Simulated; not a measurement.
# MgTl (Pm-3m): relaxation for a chemical potential

Wanted: MgTl (Pm-3m) at rest, in the settings of the defect cells.

Program: an electronic-structure code. Level of theory: plane-wave PAW DFT, r2SCAN; relaxation of a reference phase for chemical potentials; PAW set soft_1. Results are calculated unless marked as measured.

**1. The starting structure**

It takes space group Pm-3m (No. 221, cubic). Conventional cell: a = 3.638 Å, b = 3.638 Å, c = 3.638 Å, α = 90.00°, β = 90.00°, γ = 90.00°. Nearest to Mg lie 8 Tl at 3.15 Å. Nearest to Tl lie 8 Mg at 3.15 Å. Farther neighbours are not listed.

**2. Reference phase**

Lattice and positions are set free, within the symmetry that the program keeps.

Contents of r2scan/input.yaml:

```yaml
crystal:
  lattice:
    - [3.6378026, 0.0, 0.0]
    - [0.0, 3.6378026, 0.0]
    - [0.0, 0.0, 3.6378026]
  atoms:
    - { symbol: Mg, position: [0.0, 0.0, 0.0] }
    - { symbol: Tl, position: [0.5, 0.5, 0.5] }
basis:
  ecutwfc: 500
  xc_grid: 2
hamiltonian:
  xc: r2scan
  pseudopotentials: { kind: paw, paw: { folder: soft_1 } }
kpoints:
  mp_grid: { grid: [11, 11, 11] }
scf:
  occupations: { method: fermi_dirac, width: 0.05 }
  max_iter: 150
output:
  forces: true
  stress: true
relax:
  f_tol: 0.01
  max_steps: 60
  cell: {}
checkpoint:
  write: "../r2scan.run"
  compress: false
  write_wavefunctions: false
  write_every: 100000
```

Command:

```console
dft run input.yaml --threads 4 --pin off --max-ram 6594MiB --backend cpu --events-out ev --progress --plain --runs-dir out
```

Numbers of over 12 decimals in the logs are rounded to 6 here.

The program printed:

```text
[... repeated set-up lines and file paths are left out, and long positions are rounded to six places ...]
Engine: dft, aarch64-unknown-linux-gnu
Pseudopotentials: kind: paw
Pseudopotential: Mg, paw, valence charge 10, recommended cutoff 500 eV (meta_gga), soft_1/Mg.paw
Pseudopotential: Tl, paw, valence charge 13, recommended cutoff 500 eV (meta_gga), soft_1/Tl.paw
Functional definition: r2SCAN
  parameter k0 = 0.174
  parameter k1 = 0.065
  parameter a1 = 4.9479
  exchange = r2scan_x(k0 = k0, k1 = k1, a1 = a1)
  correlation = r2scan_c
Crystal: 2 atoms, lattice volume = 48.141 Å³
Basis set: ecut = 500 eV, 1213 PW (Γ), exchange–correlation on 54×54×54 points (8 copies of the dense FFT grid, shifted against one another)
Bands: 16, of which v1, the nominal top of the filled ones, is band 12 counted from 1 (11 counted from 0)
Symmetry: 48 space group operations
Space group: Pm-3m (ITA 221), of the structure as read, at distance tolerance 3.6e-5 Å
k-points: 56 of 1331
Non-local potential: Mg, projectors of the file, l = 0: 3, l = 1: 2, l = 2: 1
Non-local potential: Tl, projectors of the file, l = 0: 2, l = 1: 2, l = 2: 2, l = 3: 1
PAW form: soft (Blöchl's): semilocal exchange-correlation on the pseudo side does not see the compensation charge
PAW frozen core: Mg, regenerated for the run's functional (the file was generated under x = pbe(κ = 0.804, μ = 0.219515), c = pbe(β = 0.066725))
PAW frozen core: Tl, regenerated for the run's functional (the file was generated under x = pbe(κ = 0.804, μ = 0.219515), c = pbe(β = 0.066725))
PAW one-centre angular grid: Mg, 302 points (default); XC on 224 Gauss nodes
PAW one-centre angular grid: Tl, 590 points (default); XC on 160 Gauss nodes
Initial density: superposition of atomic densities (chi_scale 0.1, normalization cell, long waves kept (reshape's long-wave potential 0.00 eV rms))
Initial wavefunctions: pseudopotential atomic-orbital guess
Functional: x = r2scan, c = r2scan; τ floored in thin density (d = 2e-4 eV/Å³)
iter 1 solved again at ethr=8.78e-4 eV; its pass at ethr=3.10e-3 eV (dr2=2.02e-1 eV) is discarded
SCF iter   1: F=—  HF=-13386.821375 eV  |F-HF|=—  |Δ(HF+E_count)|=         —  Δρ=2.15e-2  dr2=2.02e-1  dr2_τ=1.07e-3  ethr=8.78e-4  ⟨swp⟩=1.0  Hψ=6190  notcnv=0
preconditioner: auto → none  [metal: Δε(μ)=0.096 eV  Ē_g=14.024 eV  σ=0.050 eV  W_gap=0.44  n_scr=6 (ndim 8)  ℏωp=20.7 eV  f_vac=0.000  D(μ)=0.68/eV (n_scr^D=0)  sad-step TF]
SCF iter   2: F=—  HF=-13386.850442 eV  |F-HF|=—  |Δ(HF+E_count)|=   2.91e-2  Δρ=1.24e-2  dr2=7.27e-2  dr2_τ=1.77e-3  ethr=8.78e-4  ⟨swp⟩=3.0  Hψ=1787  notcnv=0
SCF iter   3: F=—  HF=-13386.897046 eV  |F-HF|=—  |Δ(HF+E_count)|=   4.66e-2  Δρ=2.97e-3  dr2=3.62e-3  dr2_τ=7.29e-5  ethr=3.16e-4  ⟨swp⟩=2.4  Hψ=1592  notcnv=0  defer=14
SCF iter   4: F=—  HF=-13386.899433 eV  |F-HF|=—  |Δ(HF+E_count)|=   2.39e-3  Δρ=3.58e-4  dr2=3.71e-5  dr2_τ=2.44e-6  ethr=1.57e-5  ⟨swp⟩=2.0  Hψ=1542  notcnv=0  defer=14
SCF iter   5: F=—  HF=-13386.899557 eV  |F-HF|=—  |Δ(HF+E_count)|=   1.24e-4  Δρ=8.08e-5  dr2=2.90e-6  dr2_τ=9.58e-8  ethr=1.61e-7  ⟨swp⟩=2.0  Hψ=1476  notcnv=0  defer=14
SCF iter   6: F=—  HF=-13386.899559 eV  |F-HF|=—  |Δ(HF+E_count)|=   2.19e-6  Δρ=3.38e-5  dr2=6.04e-7  dr2_τ=1.96e-8  ethr=1.26e-8  ⟨swp⟩=2.0  Hψ=1308  notcnv=0  defer=14
SCF iter   7: F=-13386.899559 eV  HF=-13386.899559 eV  |F-HF|=4.02e-9  |Δ(HF+E_count)|=   2.78e-7  Δρ=4.77e-6  dr2=8.76e-9  dr2_τ=5.14e-11  ethr=4.35e-10  ⟨swp⟩=2.9  Hψ=3355  notcnv=0
SCF 1 converged in 7 iterations: F = -13386.899559 eV  dr2 = 8.76e-9
  greatest PAW one-centre occupation: 1.000 electrons in one spin orbital (limit 2), on the Mg atom at site 0 (counted from 0), in its partial waves of l = 0
relax step   1: F+E_penalty+E_count = -13386.89955855 eV  Δ(F+E_penalty+E_count) = +0.000e0 eV  max|allowed force component| = 1.093e-28 eV/Å  Δτ_max = 0.0000 Å  P = +0.052 GPa  Ω = 48.141 Å³  (7 SCF iters, dr2 threshold 1.00e-7 eV, accepted)
[... the SCF cycles and remarks between the steps are left out from here to the last step ...]
relax step   2: F+E_penalty+E_count = -13386.89956479 eV  Δ(F+E_penalty+E_count) = -6.233e-6 eV  max|allowed force component| = 1.466e-29 eV/Å  Δτ_max = 0.0000 Å  P = +0.005 GPa  Ω = 48.198 Å³  energy of the carried Pulay correction = -4.003e-6 eV  (4 SCF iters, dr2 threshold 6.84e-9 eV, accepted)
Initial wavefunctions: pseudopotential atomic-orbital guess (no wavefunctions were taken with the density)
iter 1 solved again at ethr=2.54e-8 eV; its pass at ethr=3.10e-3 eV (dr2=5.84e-6 eV) is discarded
SCF iter   1: F=—  HF=-13386.899567 eV  |F-HF|=—  |Δ(HF+E_count)|=         —  Δρ=2.51e-5  dr2=5.72e-9  dr2_τ=9.92e-11  ethr=2.54e-8  ⟨swp⟩=3.7  Hψ=7510  notcnv=0
SCF iter   2: F=—  HF=-13386.899567 eV  |F-HF|=—  |Δ(HF+E_count)|=   5.89e-7  Δρ=1.26e-5  dr2=1.61e-9  dr2_τ=1.65e-8  ethr=2.49e-11  ⟨swp⟩=2.1  Hψ=1529  notcnv=0
SCF iter   3: F=—  HF=-13386.899568 eV  |F-HF|=—  |Δ(HF+E_count)|=   1.01e-6  Δρ=1.87e-6  dr2=4.67e-10  dr2_τ=3.02e-10  ethr=6.99e-12  ⟨swp⟩=2.0  Hψ=1324  notcnv=0
SCF iter   4: F=—  HF=-13386.899568 eV  |F-HF|=—  |Δ(HF+E_count)|=   1.65e-8  Δρ=2.82e-7  dr2=2.50e-11  dr2_τ=2.59e-12  ethr=2.03e-12  ⟨swp⟩=2.0  Hψ=1314  notcnv=0
SCF iter   5: F=-13386.899568 eV  HF=-13386.899568 eV  |F-HF|=2.18e-11  |Δ(HF+E_count)|=  1.09e-11  Δρ=7.32e-8  dr2=1.07e-12  dr2_τ=1.91e-13  ethr=1.00e-12  ⟨swp⟩=5.3  Hψ=3496  notcnv=0
SCF 3 converged in 5 iterations: F = -13386.899568 eV  dr2 = 1.07e-12
relax step   3: F+E_penalty+E_count = -13386.89956831 eV  Δ(F+E_penalty+E_count) = -3.526e-6 eV  max|allowed force component| = 3.379e-29 eV/Å  Δτ_max = 0.0000 Å  P = +0.005 GPa  Ω = 48.198 Å³  stress off target by 4.97e-3 GPa  SCF on the basis re-selected at this cell (its energy is not comparable with the rows above)  (5 SCF iters)
basis re-selected at this cell: Δ(F+E_penalty+E_count) = -3.526e-6 eV, ΔP = -0.000 GPa vs the last step (what re-selecting the basis moved, of the pressure what is left beyond the Pulay correction that the steps carried, after the strain that the cell walked [...]
SCF converged after 5 iterations
Free energy (F): -13386.899568 eV
Harris-Foulkes:  -13386.899568 eV  (|F-HF|=2.18e-11)
Internal energy: -13386.894347 eV  (E = F + TS)
E sigma→0 (E₀):  -13386.896957 eV
Entropy (-TS):   -0.005222 eV (-2.611 meV/atom)
Fermi energy:    9.330573 eV
--- Per-component energies (eV) ---
  E_band       = -355.902494
  E_kinetic    = 336.003016
  E_local      = -2455.540537  (includes V_loc(G=0)·N_el)
  E_nonlocal   = 510.778899
  E_hartree    = 859.637672
  E_xc         = -198.210785
  E_vxc        = -170.511846  (∫ρ·V_xc dr)
  E_paw        = -10518.106715  (= ΣΔE_a)
  E_vpaw       = -308.206618  (= ΣTr[D̂ρ^β])
  E_aug_tail   = -0.000037  (compensation charges beyond the density's cutoff)
  E_vtau       = 12.299296  (kinetic-family band-sum trace: ∫τ·v_τ [+ j·A + Jᵃ·Aᵃ] dr)
  E_ewald      = -1922.469205
  E_core_change = 1.013345  (= ΣΔE_core)
  E_smearing   = -0.005222  (= −TS)
  E_closure    = 0.000000  (closes the sum)
  Σ components = -13386.899568   (vs F -13386.899568, Δ=0.00e0)
--- Forces (eV/Å), atoms counted from 1 ---
  atom   1  Mg     0.00000000    -0.00000000     0.00000000
  atom   2  Tl    -0.00000000    -0.00000000    -0.00000000
  max |Σ_I F_I| component: 6.71e-29 eV/Å
--- Stress (GPa, compression-positive) ---
        0.004970       0.000000       0.000000
        0.000000       0.004970      -0.000000
        0.000000      -0.000000       0.004970
  P = ⅓ Tr σ = 0.0050 GPa (0.050 kbar)
--- Relaxed structure (2 steps of the walk, 2 accepted, 1 SCFs on fresh bases) ---
  F+E_penalty+E_count = -13386.89956831 eV   max|allowed force component| = 3.379e-29 eV/Å   (the final SCF, on the basis selected at the relaxed cell)
  cell:  # Å, volume = 48.1984 Å³
    - [3.639241, 0, 0]
    - [0.0, 3.639241, 0]
    - [0, 0, 3.639241]
  atoms:
    - { symbol: Mg, position: [0, 0, 0] }
    - { symbol: Tl, position: [0.500000, 0.500000, 0.500000] }
```

The job ended after 3.7 s (4 threads of Arm Neoverse V2, shared host; peak memory 0.37 GiB; 13 s of CPU time).

Little changed from the start: no atom moved by 0.005 Å and no cell edge by 0.1 %.

This step gave:

* energy per atom on the program's zero: -6693.4485 eV

**3. Results**

| Property | Result |
| --- | --- |
| formation energy from Mg (hcp) and Tl (hcp) | -0.026 eV/atom |
| volume per atom, start and end | 24.07 and 24.10 Å³ |
| cell vectors at the end, lengths | 3.639, 3.639, 3.639 Å |

The energy per atom is on the program's own zero and has a meaning only in differences between runs alike.

[Logs are printed without paths, hosts, clocks, repeated set-up lines and the standing remarks that a program may print on its own settings, such as how far it seeks lower states.]

[Elemental Th, Pa, Ac and Ra were run at their measured lattice, without relaxation.]

[Hosts, paths, dates, database ids (printed as entryN), source tags and the programs' standing remarks are cut or masked in the printed files.]
